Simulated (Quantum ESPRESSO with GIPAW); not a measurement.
# 15N shielding of Si3N4 under strain

GIPAW runs (PBEsol, plane-wave PAW from pslibrary 1.0.0 recipes, cutoffs 55 and 340 Ry, one 4×4×4 mesh for all shielding runs; Quantum ESPRESSO with GIPAW, a patched development version; no spin-orbit coupling, no macroscopic shape term) on Si3N4, space group I-43d before straining. The cell below is strained along the z axis of the cell given, with the other two held, and the atoms are relaxed in pw.x at each strain, zero included.

```
Si N
1.0
    -3.23735    3.23735    3.23735
     3.23735   -3.23735    3.23735
     3.23735    3.23735   -3.23735
Si N
6 8
Direct
  0.37500 0.62500 0.75000
  0.12500 0.87500 0.25000
  0.62500 0.75000 0.37500
  0.75000 0.37500 0.62500
  0.87500 0.25000 0.12500
  0.25000 0.12500 0.87500
  0.50000 0.00000 0.43720
  0.00000 0.93720 0.50000
  0.06280 0.06280 0.06280
  0.93720 0.50000 0.00000
  0.00000 0.43720 0.50000
  0.50000 0.00000 0.93720
  0.43720 0.50000 0.00000
  0.56280 0.56280 0.56280
```

The cell is an entry of the Crystallography Open Database; it need not be the form that is stable at ambient conditions.

The bonds are those of N (atom 7; bound to Si3). One row is withheld.

| strain (%) | mean bond (Å) | σ_iso Si (ppm) | σ_iso N (ppm) | span N (ppm) |
| --- | --- | --- | --- | --- |
| -2 | 1.7415 | 372.43 | 112.08 | 47.0 |
| -1.5 | 1.7442 | ? | ? | ? |
| -1 | 1.7469 | 371.97 | 110.37 | 47.2 |
| 0 | 1.7522 | 371.53 | 108.45 | 47.5 |
| +0.5 | 1.7551 | 371.29 | 107.56 | 47.7 |
| +1 | 1.7580 | 371.05 | 106.61 | 47.9 |
| +2 | 1.7638 | 370.55 | 104.56 | 48.5 |

**Task.** Fit σ_iso of N against strain, judge whether a straight line is enough, and predict the withheld row at -1.5 %.

1. With n = 6: Σx = 0.500, Σy = 649.63, Σx² = 10.2500, Σxy = 34.980.

2. Slope b = (nΣxy − ΣxΣy)/(nΣx² − (Σx)²) = -1.88 ppm per %, intercept a = (Σy − bΣx)/n = 108.43 ppm.

3. Residuals (run less line), in the order of the table: -0.10, +0.07, +0.02, +0.07, +0.06, -0.12 ppm. They bend in one sense; the largest is 1.5 % of the range of σ, so a line serves for most purposes and a parabola takes up the rest: σ = 108.50 − 1.880 x − 0.044 x², with residuals of 0.05 ppm or less.

4. At -1.5 % (inside the fitted range) the line gives 111.24 ppm and the parabola 111.22 ppm.

5. The run gives:

| strain (%) | mean bond (Å) | σ_iso Si (ppm) | σ_iso N (ppm) | span N (ppm) |
| --- | --- | --- | --- | --- |
| -1.5 | 1.7442 | 372.20 | 111.24 | 47.1 |

Prediction less run: the line misses by +0.00 ppm, the parabola by -0.02 ppm. By the parabola, a strain of +1 % changes σ of N by -1.92 ppm and one of −1 % by +1.84 ppm; the mean slope is -1.88 ppm per %, or 3.4 ppm for 0.01 Å of mean bond length. The shift moves the opposite way, scaled by the slope of a reference line. Over the table σ of Si goes from 372.43 to 370.55 ppm. Zero strain is the database's lattice with relaxed atoms, not this functional's rest cell, and neither cutoff nor mesh was tested for the slopes. The omitted shape term, common to all sites, changes with strain too. This build of gipaw.x prints that it is not audited and that its numbers are no references by themselves. The relaxations ran on cheaper settings and stop at small residual forces, which adds noise that small residuals can't be told from.

Measured cost of this study's runs, whether or not they are used above (PBEsol, Si3N4, 14 atoms, k-mesh 4×4×4, cutoff 55 Ry), all on 4 MPI ranks of Arm Neoverse V1, shared host:

| program | run | runs | wall time |
| --- | --- | --- | --- |
| Quantum ESPRESSO's pw.x | SCF | 7 | 36 to 58 s each |
| Quantum ESPRESSO's gipaw.x | NMR shieldings | 7 | 6.1 to 10 min each |

Each time is that of one step. Some steps read the files of earlier runs, which need not all be listed here.

[Banner, clock, file and message-heading lines were taken out of the pw.x and gipaw.x logs.]

[Logs are printed without paths, hosts, clocks, repeated set-up lines and the standing remarks that a program may print on its own settings, such as how far it seeks lower states.]

[Hosts, paths, dates, database ids (printed as entryN), source tags and the programs' standing remarks are cut or masked in the printed files.]

[This study's Quantum ESPRESSO runs used a patched development version (8.0dev).]
